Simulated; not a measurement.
# SnS2 (P-3m1): band gap by G0W0 on PBE, part 2 of 2

Aim: the quasiparticle gap of SnS2 (P-3m1), starting from PBE.

PBE, then G0W0 on it, plane waves, PAW. Known limits of the many-body steps: finite bands, screening cutoff and k mesh; no spin-orbit coupling in G0W0.

So far. Step 2 (The PBE band structure): Over mesh and path the gap is 1.382 eV, from k = (0.067, 0.067, 0.000) to k = (0.500, 0.000, 0.350). The least direct gap found is 1.885 eV, at k = (0.000, 0.417, 0.250). On the 12×12×4 mesh alone the same run gives 1.427 eV, so that mesh misses an edge of PBE: 1.427 − 1.382 = +0.045 eV.

In doubt: masses and optical values from hybrid runs of this build are listed as unsure (in some of the runs), which bears on the screening that GW takes from such a start.

### Step 3. One-shot GW

G0W0 replaces the xc potential by a self-energy built once from the orbitals of the start. Levels are corrected in the window of bands that the input names, at points of the mesh.

This step: G0W0 on PBE, plane waves, PAW.

Contents of input.yaml:

```yaml
crystal:
  lattice:
    - [3.6456, 0.0, 0.0]
    - [-1.8228, 3.157182, 0.0]
    - [0.0, 0.0, 5.8934]
  atoms:
    - { symbol: Sn, position: [0.0, 0.0, 0.0] }
    - { symbol: S, position: [0.3333333333, 0.6666666667, 0.252241485] }
    - { symbol: S, position: [0.6666666667, 0.3333333333, 0.747758515] }
kpoints:
  mp_grid: { grid: [6, 6, 4] }
hamiltonian:
  xc: pbe
scf:
  occupations: { method: fixed }
gw:
  n_empty_bands: 435
  ecut_chi: 200.0
  qp_bands: [v2, c2]
  qp_kpoints: band_edges
  screening: { model: contour_deformation }
```

Started as:

```
> dft run input.yaml --threads 3 --pin off --max-ram 92160MiB --backend cuda --events-out ev --progress --plain --runs-dir out --devices 1 --max-vram 13GiB
```

Numbers of over 12 decimals in the logs are rounded to 6 here.

What it wrote:

```text
GPUs: using 1 of 1 available (devices: 1).
[...]
GPU FFT provider: cuFFT
GPU libraries: cuBLAS 13.8.2, cuFFT 12.4.0, cuSOLVER 12.3.4
Crystal: 3 atoms, lattice volume = 67.832 Å³
Basis set: ecut = 420 eV, 1315 PW (Γ)
Bands: 17, of which v1, the nominal top of the filled ones, is band 13 counted from 1 (12 counted from 0)
Symmetry: 12 space group operations
[...]
k-points: 24 of 144
[...]
GPU buffer pool allocated for 25000 grid points (all kernels)
[...]
SCF iter   1: F=—  HF=-7829.408955 eV  |F-HF|=—  |Δ(HF+E_count)|=         —  Δρ=1.10e-3  dr2=6.12e-4  ethr=1.77e-3  ⟨swp⟩=5.0  Hψ=1925  notcnv=0  defer=43
[...]
SCF iter   7: F=-7829.408598 eV  HF=-7829.408598 eV  |F-HF|=1.43e-8  |Δ(HF+E_count)|=   9.89e-8  Δρ=5.03e-6  dr2=1.80e-8  ethr=3.85e-10  ⟨swp⟩=6.7  Hψ=1771  notcnv=0
SCF 1 converged in 7 iterations: F = -7829.408598 eV  dr2 = 1.80e-8
[...]
NSCF: frozen V_eff on 24 k-points, pencils in batches of 32, up to order 68
the band table was solved once the SCF had ended and its energy, with any forces and stress, was formed, with the checks that follow a solve (2302 applications of the Hamiltonian). They found nothing against the state; the energy, forces and stress were not computed again (output.eigenvalues in the input reference)
[...]
NSCF: frozen V_eff on 24 k-points
G₀W₀ screening: q 1/24
[... further progress lines ...]
SCF converged after 7 iterations
Free energy (F): -7829.408598 eV
[...]
Internal energy: -7829.408598 eV  (E = F + TS)
E sigma→0 (E₀):  -7829.408598 eV
Fermi energy:    6.525450 eV
[...]
--- Band table (eV; the first three rows and the last of 24) ---
  k-point 0: bands = [... 9 lower, 5.9462, 6.2068, 6.2068, 6.5255, 8.4561, 10.2356, 11.9968, 11.9968]
  k-point 1: bands = [... 9 lower, 5.8910, 5.8910, 6.2874, 6.2874, 9.1697, 10.2753, 11.8610, 11.8610]
  k-point 2: bands = [... 9 lower, 5.8525, 5.8525, 6.3517, 6.3517, 9.6553, 10.3035, 11.7337, 11.7337]
  k-point 23: bands = [... 9 lower, 2.4951, 2.9754, 6.1881, 6.1881, 9.5320, 11.8056, 11.8056, 13.5508]
--- G₀W₀: contour deformation, 7 samples at zero and on the imaginary axis and 2 off it, 144 q-points, 435 empty bands' worth ---
  eigenvalues of the whole cell's RPA ε∞ on this k-mesh (on a slab, of 1 + 4πα/V) = 6.0718, 8.5903, 8.5903; static W/v taken at q = 0 is 0.126876
  bands read: the sum over 448 bands ends inside a degenerate multiplet in 3 slots, whose members it reads at an even weight; the widest, k=0: bands 448 to 449 (counted from 1) at 1/2 each
  gw.qp_kpoints: band_edges: 21 of 24 stored k-points solved, in 1 pass; an edge of the gap read off the rows below is read off those points alone
    valence top: of the k-points left out ik 16 came nearest to being solved in a further pass, in band 13 (counted from 1, as in the quasiparticle table): it holds the edge there only if its correction is more favourable than any solved in that band by at least 0.658 eV; those differ by 0.073 eV
    conduction bottom: of the k-points left out ik 17 came nearest to being solved in a further pass, in band 14 (counted from 1, as in the quasiparticle table): it holds the edge there only if its correction is more favourable than any solved in that band by at least 0.711 eV; those differ by 0.145 eV
    ik  band        ε_KS         Σx   Σc(E_QP)       V_xc       Z   E_QP_lin       E_QP  E_QP is
     0    12      6.2068   -18.2906     1.7744   -15.8787  0.7321     5.5599     5.5693  root
     0    13      6.5255   -18.4368     1.9534   -15.7734  0.7337     5.8049     5.8155  root
     0    14      8.4561   -11.7453    -3.7263   -15.5567  0.7791     8.5412     8.5411  root
     0    15     10.2356    -7.8060    -4.2733   -12.1892  0.7894    10.3456    10.3454  root
     1    12      6.2874   -18.3270     1.7276   -15.9604  0.7341     5.6393     5.6484  root
     1    13      6.2874   -18.3270     1.7276   -15.9604  0.7341     5.6393     5.6484  root
     1    14      9.1697   -12.2239    -3.8113   -16.1490  0.7674     9.2836     9.2834  root
     1    15     10.2753    -7.9555    -4.2953   -12.3630  0.7884    10.3878    10.3875  root
     2    12      6.3517   -18.3712     1.6951   -16.0378  0.7352     5.7047     5.7135  root
     2    13      6.3517   -18.3712     1.6951   -16.0378  0.7352     5.7047     5.7135  root
     2    14      9.6553   -12.1583    -4.0963   -16.4259  0.7591     9.8269     9.8265  root
     2    15     10.3035    -8.1005    -4.3093   -12.5179  0.7883    10.4118    10.4115  root
     3    12      6.4371   -18.3437     1.7049   -15.9911  0.7357     5.7810     5.7895  root
     3    13      6.4931   -18.3631     1.9414   -15.7155  0.7335     5.7762     5.7869  root
     3    14      9.4019   -12.1168    -3.9785   -16.2681  0.7548     9.5753     9.5748  root
     3    15     11.0290    -8.1091    -4.4674   -12.7070  0.7804    11.1596    11.1594  root
     4    12      5.8477   -18.1107     2.1421   -15.2518  0.7263     5.1159     5.1311  root
     4    13      6.2800   -18.2368     1.7905   -15.7950  0.7330     5.6194     5.6287  root
     4    14      9.2099   -11.6121    -3.8992   -15.6763  0.7601     9.3753     9.3749  root
     4    15     11.3122    -8.3806    -4.5685   -13.1096  0.7729    11.4730    11.4726  root
     5    12      5.4450   -17.7753     2.0913   -15.0066  0.7222     4.7516     4.7676  root
     5    13      6.2777   -18.1892     1.7672   -15.7732  0.7332     5.6196     5.6289  root
     5    14      9.3551   -11.4485    -3.9925   -15.6186  0.7590     9.5332     9.5327  root
     5    15     11.3960    -8.7748    -4.6094   -13.5429  0.7706    11.5550    11.5547  root
     6    12      6.1272   -18.0537     2.0010   -15.3494  0.7307     5.4118     5.4240  root
     6    13      6.4377   -18.3102     1.6862   -15.9779  0.7359     5.7831     5.7916  root
     6    14      9.5734   -11.8932    -4.0901   -16.1735  0.7523     9.7643     9.7636  root
     6    15     11.1467    -8.6450    -4.4964   -13.2698  0.7772    11.2752    11.2750  root
     7    12      6.0539   -17.8812     2.0307   -15.1433  0.7287     5.3336     5.3467  root
     7    13      6.3471   -18.3309     1.7489   -15.9227  0.7345     5.6785     5.6877  root
     7    14      8.6609   -10.9302    -3.7694   -14.8296  0.7658     8.7911     8.7908  root
     7    15     11.2135    -8.1934    -4.4926   -12.8271  0.7795    11.3547    11.3545  root
     8    12      5.6999   -17.9257     2.2170   -14.9913  0.7222     4.9651     4.9824  root
     8    13      6.1535   -18.1929     1.8517   -15.6767  0.7312     5.4787     5.4890  root
     8    14      8.2389   -10.8112    -3.6127   -14.5382  0.7699     8.3533     8.3531  root
     8    15     11.4312    -7.8691    -4.5182   -12.5345  0.7778    11.5784    11.5783  root
     9    12      5.4776   -17.6484     2.3044   -14.6292  0.7170     4.7424     4.7628  root
     9    13      6.0270   -18.0740     1.9071   -15.5012  0.7288     5.3501     5.3614  root
     9    14      8.4068   -10.9836    -3.6598   -14.7633  0.7673     8.5268     8.5266  root
     9    15     11.5009    -7.7952    -4.4806   -12.4046  0.7789    11.6299    11.6297  root
[...]
20    12      5.4163   -17.4629     2.1373   -14.6489  0.7176     4.7222     4.7396  root
    20    13      6.1103   -18.0760     2.0015   -15.3714  0.7294     5.3949     5.4073  root
    20    14      8.9187   -11.4646    -3.8029   -15.4219  0.7563     9.0735     9.0731  root
    20    15     11.8079    -8.1586    -4.5934   -12.9232  0.7818    11.9794    11.9792  root
    21    12      5.1055   -17.3829     2.4932   -14.1983  0.6999     4.3944     4.4142  root
    21    13      5.1055   -17.3829     2.4932   -14.1983  0.6999     4.3944     4.4142  root
    21    14      8.4918   -10.5494    -3.6473   -14.3196  0.7652     8.6149     8.6146  root
    21    15     13.3945    -9.1697    -5.2546   -14.6995  0.7316    13.6725    13.6697  root
    23    12      6.1881   -18.2315     1.9668   -15.5682  0.7301     5.4801     5.4917  root
    23    13      6.1881   -18.2315     1.9668   -15.5682  0.7301     5.4801     5.4917  root
    23    14      9.5320   -11.8486    -4.2206   -16.2970  0.7395     9.7614     9.7599  root
    23    15     11.8056    -7.6780    -4.5343   -12.3767  0.7833    11.9703    11.9700  root
```

Wall time 60 s (1 × NVIDIA H100 80GB HBM3 (shared by 6 runs) with 3 threads of AMD EPYC 7R13 (Zen 3), shared host); peak memory 2.1 GiB.

This step gave:

| Quantity | Value |
| --- | --- |
| bands summed | 448 |
| RPA ε∞ on this mesh (eigenvalues) | 6.072, 8.590, 8.590 |
| plane waves in the screening matrix | 415 |
| q-points in the mesh | 144 |
| G0W0 gap over the corrected points | 2.251 eV |
| k of the valence top | 0, 0, 0 |
| k of the conduction bottom | 0, -0.5, 0.25 |
| starting gap on the mesh | 1.453 eV |
| Z at the valence top | 0.7337 |
| Z at the conduction bottom | 0.7717 |
| least direct G0W0 gap over the corrected points | 2.650 eV |

Over 21 of 24 irreducible mesh points the G0W0 gap is 2.251 eV, from k = Γ to k = (0.000, -0.500, 0.250). The PBE gap of this run on the mesh is 1.453 eV. The two states that bound the G0W0 gap lie that far apart at the start, so the correction of the gap is 2.251 − 1.453 = +0.798 eV. The start of this run differs from the step before in mesh (12×12×4 and 6×6×4).

Labels follow the order of the start: v1 is the top filled band, c1 the lowest empty one; levels that stay degenerate share a row, the window can cut a multiplet, doubted levels are not marked in this list, bands outside the window were not corrected, and the list may be a part of the corrected levels. The levels before and after the correction (eV, zero at the valence-band top of each column):

|  | conduction bottom | valence top |
| --- | --- | --- |
| Kohn-Sham | 1.45 | 0.00 |
| G0W0 | 2.25 | 0.00 |

|  | level | occupation | energy (eV) |
| --- | --- | --- | --- |
| Kohn-Sham | Γ v2 | 2 | -0.319 |
| Kohn-Sham | Γ v1 | 2 | 0.000 |
| Kohn-Sham | Γ c1 | 0 | 1.931 |
| Kohn-Sham | Γ c2 | 0 | 3.710 |
| Kohn-Sham | (0 -0.5 0.25) v2 | 2 | -0.716 |
| Kohn-Sham | (0 -0.5 0.25) v1 | 2 | -0.439 |
| Kohn-Sham | (0 -0.5 0.25) c1 | 0 | 1.453 |
| Kohn-Sham | (0 -0.5 0.25) c2 | 0 | 4.576 |
| G0W0 | Γ v2 | 2 | -0.246 |
| G0W0 | Γ v1 | 2 | 0.000 |
| G0W0 | Γ c1 | 0 | 2.726 |
| G0W0 | Γ c2 | 0 | 4.530 |
| G0W0 | (0 -0.5 0.25) v2 | 2 | -0.720 |
| G0W0 | (0 -0.5 0.25) v1 | 2 | -0.398 |
| G0W0 | (0 -0.5 0.25) c1 | 0 | 2.251 |
| G0W0 | (0 -0.5 0.25) c2 | 0 | 5.399 |

The parts of the quasiparticle energy for the two states that bound the G0W0 gap, in eV on the run's own scale (QP = start + Σx + Σc − Vxc, with Σc at the quasiparticle energy):

| edge | k | band | start | Σx | Σc | Vxc | Z | QP |
| --- | --- | --- | --- | --- | --- | --- | --- | --- |
| valence top | Γ | 13 | 6.526 | −18.437 | 1.953 | −15.773 | 0.734 | 5.816 |
| conduction bottom | (0.000, -0.500, 0.250) | 14 | 7.978 | −10.775 | −3.527 | −14.391 | 0.772 | 8.067 |

### Step 4. Spin-orbit coupling in PBE

This run has two-component orbitals with spin-orbit coupling.

This step: DFT, PBE with spin-orbit coupling, plane waves, PAW.

input.yaml, the sections that differ from step 3:

```yaml
kpoints:
  mp_grid: { grid: [12, 12, 4] }
  band_path:
    path:
      - [0.0, 0.0, 0.0]
      - [0.50000001, -2.0e-08, 0.0]
      - [0.33333334, 0.33333331, 0.0]
      - [0.0, 0.0, 0.5]
      - [0.50000001, -2.0e-08, 0.5]
      - [0.33333334, 0.33333331, 0.5]
      - [0.066666668, 0.066666662, 0.0]
      - [0.50000001, -2.0e-08, 0.35]
      - [0.0, 0.4166666667, 0.25]
    npoints: 1
scf:
  occupations: { method: fixed }
  n_extra_bands: 10
magnetization:
  noncollinear: true
  spin_orbit: true
output:
  eigenvalues: true
# crystal, hamiltonian: as in step 3
# gw: removed
```

What it wrote:

```text
[...]
GPUs: using 1 of 1 available (devices: 1).
[...]
non-collinear run that drives no moment, with spin-orbit: no starting moment large enough to seed its density (crystal.atoms[].spin), no starting occupations that ask for one, no magnetisation constraint and no magnetic field, so the semilocal B_xc is pinned to zero
[...]
GPU FFT provider: cuFFT
GPU libraries: cuBLAS 13.8.2, cuFFT 12.4.0, cuSOLVER 12.3.4
Crystal: 3 atoms, lattice volume = 67.832 Å³
Basis set: ecut = 420 eV, 1315 PW (Γ)
Bands: 36, of which v1, the nominal top of the filled ones, is band 26 counted from 1 (25 counted from 0)
Symmetry: 12 space group operations + 12 with time reversal
[...]
k-points: 69 of 576
Projection manifold: j_resolved (fully-relativistic pseudo-atomic orbitals)
[...]
GPU buffer pool allocated for 25000 grid points (all kernels)
[...]
SCF iter   1: F=—  HF=-7831.784997 eV  |F-HF|=—  |Δ(HF+E_count)|=         —  Δρ=3.55e-2  dr2=8.97e-1  dr2_m=0.00e0 (ungated)  ethr=3.10e-3  |M|=0.00e0 ∫|m|=0.00e0 μB  |m|>n=0.0e0 m-floor=0.0e0 τ_xc=0.0e0  β_m=0.30  ⟨swp⟩=4.8  Hψ=5179  notcnv=0  defer=408
[...]
spin=Noncollinear: Resta preconditioning applied to the charge; magnetization (m_x, m_y, m_z) channels mix plain (no charge-response kernel on spin).
SCF iter   2: F=—  HF=-7831.645550 eV  |F-HF|=—  |Δ(HF+E_count)|=   1.39e-1  Δρ=2.49e-2  dr2=4.01e-1  dr2_m=0.00e0 (ungated)  ethr=3.10e-3  |M|=0.00e0 ∫|m|=0.00e0 μB  |m|>n=0.0e0 m-floor=0.0e0 τ_xc=0.0e0  β_m=0.61  ⟨swp⟩=1.2  Hψ=1537  notcnv=0  defer=350
[...]
SCF iter   8: F=-7831.562684 eV  HF=-7831.562683 eV  |F-HF|=1.60e-7  |Δ(HF+E_count)|=   1.76e-6  Δρ=7.42e-6  dr2=4.16e-8  dr2_m=0.00e0 (ungated)  ethr=3.85e-10  |M|=0.00e0 ∫|m|=0.00e0 μB  |m|>n=0.0e0 m-floor=0.0e0 τ_xc=0.0e0  ⟨swp⟩=10.8  Hψ=6688  notcnv=0
SCF 1 converged in 8 iterations: F = -7831.562684 eV  dr2 = 4.16e-8
[...]
SCF converged after 8 iterations
Magnetization: |M| = 0.0000 μB,  M = (+0.0000, +0.0000, +0.0000) μB
Absolute magnetization: 0.0000 μB (∫|m|)
  site 0: m = (+0.0000, +0.0000, +0.0000) μB, |m| = 0.0000 μB  (R = 1.06 Å)
  site 1: m = (+0.0000, +0.0000, +0.0000) μB, |m| = 0.0000 μB  (R = 1.06 Å)
  site 2: m = (+0.0000, +0.0000, +0.0000) μB, |m| = 0.0000 μB  (R = 1.06 Å)
Free energy (F): -7831.562684 eV
[...]
Internal energy: -7831.562684 eV  (E = F + TS)
E sigma→0 (E₀):  -7831.562684 eV
Fermi energy:    6.550963 eV
[...]
--- Band table (eV; the first three rows and the last of 69) ---
  k-point 0: bands = [... 22 lower, 6.2261, 6.2261, 6.5296, 6.5296, 8.4572, 8.4572, 10.1994, 10.1994, ... 6 higher]
  k-point 1: bands = [... 22 lower, 6.2592, 6.2592, 6.3084, 6.3084, 9.1702, 9.1702, 10.2341, 10.2341, ... 6 higher]
  k-point 2: bands = [... 22 lower, 6.3248, 6.3248, 6.3714, 6.3714, 9.6568, 9.6568, 10.2543, 10.2543, ... 6 higher]
  k-point 68: bands = [... 22 lower, 6.1761, 6.1761, 6.1921, 6.1921, 9.5318, 9.5318, 11.6850, 11.6850, ... 6 higher]
```

The job ended after 14 s (1 × NVIDIA H100 80GB HBM3 (shared by 6 runs) with 3 threads; peak memory 0.95 GiB; 32 s of CPU time).

Numbers from this step:

| Property | Result |
| --- | --- |
| gap | 1.382 eV |
| valence top at | k = (0.067, 0.067, 0.000) |
| conduction bottom at | k = (0.500, 0.000, 0.350) |
| least direct gap | 1.887 eV |

Over mesh and listed points the gap is 1.382 eV, from k = (0.067, 0.067, 0.000) to k = (0.500, 0.000, 0.350). The least direct gap found is 1.887 eV, at k = (0.000, 0.417, 0.250). On the 12×12×4 mesh alone the same run gives 1.428 eV, so that mesh misses an edge of PBE+SOC: 1.428 − 1.382 = +0.046 eV. PBE+SOC against PBE: 1.382 − 1.382 = +0.000 eV, with the same mesh, set of files (read in its fully relativistic form for the spin-orbit run) and cutoff, and both edges at the same k points. The spin-orbit run sees mesh and listed points alone, so its gap is an upper bound: the coupling can move an edge off these points, and the change over the zone, its sign included where it is small, is not known.

### Step 5. The runs together

Each gap is the least one over the points named; times are wall times on shared hosts, not benchmarks. A G0W0 time includes the run's own self-consistent start. Runs with listed points see these and the mesh alone, so an edge that moves elsewhere is missed. Rows marked * are further runs, not shown as steps, whose inputs differ from the G0W0 step on the same start in the columns given; solver thresholds can differ too.

| level | mesh | files, cutoff | bands summed, screening | points | gap (eV) | valence top | conduction bottom | least direct gap (eV) | time |
| --- | --- | --- | --- | --- | --- | --- | --- | --- | --- |
| PBE | 12×12×4 | soft_2 PAW, 420 eV | - | mesh and path | 1.382 | (0.067, 0.067, 0.000) | (0.500, 0.000, 0.350) | 1.885 | 8.5 s |
| PBE+SOC | 12×12×4 | soft_2 PAW, 420 eV | - | mesh and listed points | 1.382 | (0.067, 0.067, 0.000) | (0.500, 0.000, 0.350) | 1.887 | 14 s |
| G0W0@PBE* | 6×6×4 | soft_2 PAW, 420 eV | 84, 60 eV | 21 of 24 irreducible mesh points | 2.215 | Γ | (0.000, -0.500, 0.250) | 2.662 | 21 s |
| G0W0@PBE* | 6×6×4 | soft_2 PAW, 420 eV | 215, 120 eV | 21 of 24 irreducible mesh points | 2.252 | Γ | (0.000, -0.500, 0.250) | 2.663 | 32 s |
| G0W0@PBE | 6×6×4 | soft_2 PAW, 420 eV | 448, 200 eV | 21 of 24 irreducible mesh points | 2.251 | Γ | (0.000, -0.500, 0.250) | 2.650 | 60 s |
| G0W0@PBE* | 6×6×2 | soft_2 PAW, 420 eV | 215, 120 eV | 12 of 14 irreducible mesh points | 2.280 | Γ | (0.000, -0.500, -0.500) | 2.757 | 12 s |
| G0W0@PBE* | 6×6×4 | soft_2 PAW, 420 eV | 215, 120 eV, plasmon pole | 21 of 24 irreducible mesh points | 2.287 | Γ | (0.000, -0.500, 0.250) | 2.716 | 53 s |

### Step 6. Results

| Property | Result |
| --- | --- |
| PBE gap over mesh and path | 1.382 eV, from k = (0.067, 0.067, 0.000) to k = (0.500, 0.000, 0.350) |
| G0W0@PBE gap over 21 of 24 irreducible mesh points | 2.251 eV, from k = Γ to k = (0.000, -0.500, 0.250) |
| PBE+SOC gap over mesh and listed points | 1.382 eV |
| GW settings | 6×6×4 mesh, 435 empty bands, screening to 200 eV |
| known limits | finite bands, screening cutoff and k mesh; no spin-orbit coupling in G0W0 |

What this shows: Over 21 of 24 irreducible mesh points the G0W0 gap is 2.251 eV, from k = Γ to k = (0.000, -0.500, 0.250). The PBE gap of this run on the mesh is 1.453 eV. The two states that bound the G0W0 gap lie that far apart at the start, so the correction of the gap is 2.251 − 1.453 = +0.798 eV. The valence state moves by 5.816 − 6.526 = −0.710 eV and the conduction state by 8.067 − 7.978 = +0.089 eV, on the run's own scale; with 84 bands the edge states move by −0.146 and +0.616 eV, so the split between the edges depends on the bands and cutoff. Over mesh and path, PBE puts the valence top at k = (0.067, 0.067, 0.000) and conduction bottom at k = (0.500, 0.000, 0.350), where no G0W0 correction was computed. The G0W0 gap over the whole zone is therefore not known from this run; at its settings it can only be equal to or under the 2.251 eV found, and no correction is carried over from another point. For the start itself the gap is 1.382 eV over mesh and path and 1.453 eV on the mesh of the G0W0 run, in runs that differ in mesh (12×12×4 and 6×6×4). From 84 bands and 60 eV to 448 bands and 200 eV the gap moves by 2.251 − 2.215 = +0.036 eV (rung by rung 2.215, 2.252, 2.251 eV); bands and screening cutoff rise together, so their parts are not told apart. The gap turns back along the series (2.215, 2.252, 2.251 eV), so no line is drawn and the limit is not known. With the 6×6×2 mesh in place of the 6×6×4 mesh and all else as in the G0W0@PBE row with 215 bands, the gap differs by 2.280 − 2.252 = +0.028 eV, and that of the start by 1.469 − 1.453 = +0.016 eV; an edge lies at another k point, so this need not be the shift of one pair of states. With the plasmon pole model in place of the contour deformation model and all else as in the G0W0@PBE row with 215 bands, the gap differs by 2.287 − 2.252 = +0.035 eV. G0W0 on other starts in this series, not shown as steps and not all at these settings: 2.672 eV on HSE06 (6×6×4, soft_2 PAW, 215 bands, 120 eV) and 2.852 eV on PBE0 (6×6×4, soft_2 PAW, 215 bands, 120 eV). PBE+SOC against PBE: 1.382 − 1.382 = +0.000 eV, with the same mesh, set of files (read in its fully relativistic form for the spin-orbit run) and cutoff, and both edges at the same k points. The spin-orbit run sees mesh and listed points alone, so its gap is an upper bound: the coupling can move an edge off these points, and the change over the zone, its sign included where it is small, is not known. What spin-orbit coupling does to the G0W0 levels was not computed, so no sum with the G0W0 gap is formed. The G0W0 runs are scalar-relativistic. G0W0@PBE runs of this series with other atomic data on the same mesh, not shown as steps, give 2.259 eV (hard PAW, 640 eV, 219 bands, screening to 120 eV; the table's row with the same empty bands and screening cutoff has 2.252 eV); where bands and cutoffs differ too, the part of the files is not isolated.

[Paths, hosts, dates, memory and timing lines, banners, echoed tables and standing remarks are left out of the program output.]

[Logs are printed without paths, hosts, clocks, repeated set-up lines and the standing remarks that a program may print on its own settings, such as how far it seeks lower states.]

[Runs of the session that timed out or met a known fault of the program may be left out.]

[Cells called generated may have been cut or substituted from an entry of the Crystallography Open Database or the Materials Project.]

[Hosts, paths, dates, database ids (printed as entryN), source tags and the programs' standing remarks are cut or masked in the printed files.]

[Where an RPA ε∞ is given, it is that of the G0W0 mesh and is not shown converged in it. Names of k-points follow the symmetry that the program found, which can be lower than the space group named. Band edges on a path are those of the sampled points; other points can move an edge, and change direct to indirect where valleys lie close.]

[Hybrid gaps are those of their k-mesh and are not shown converged in it.]
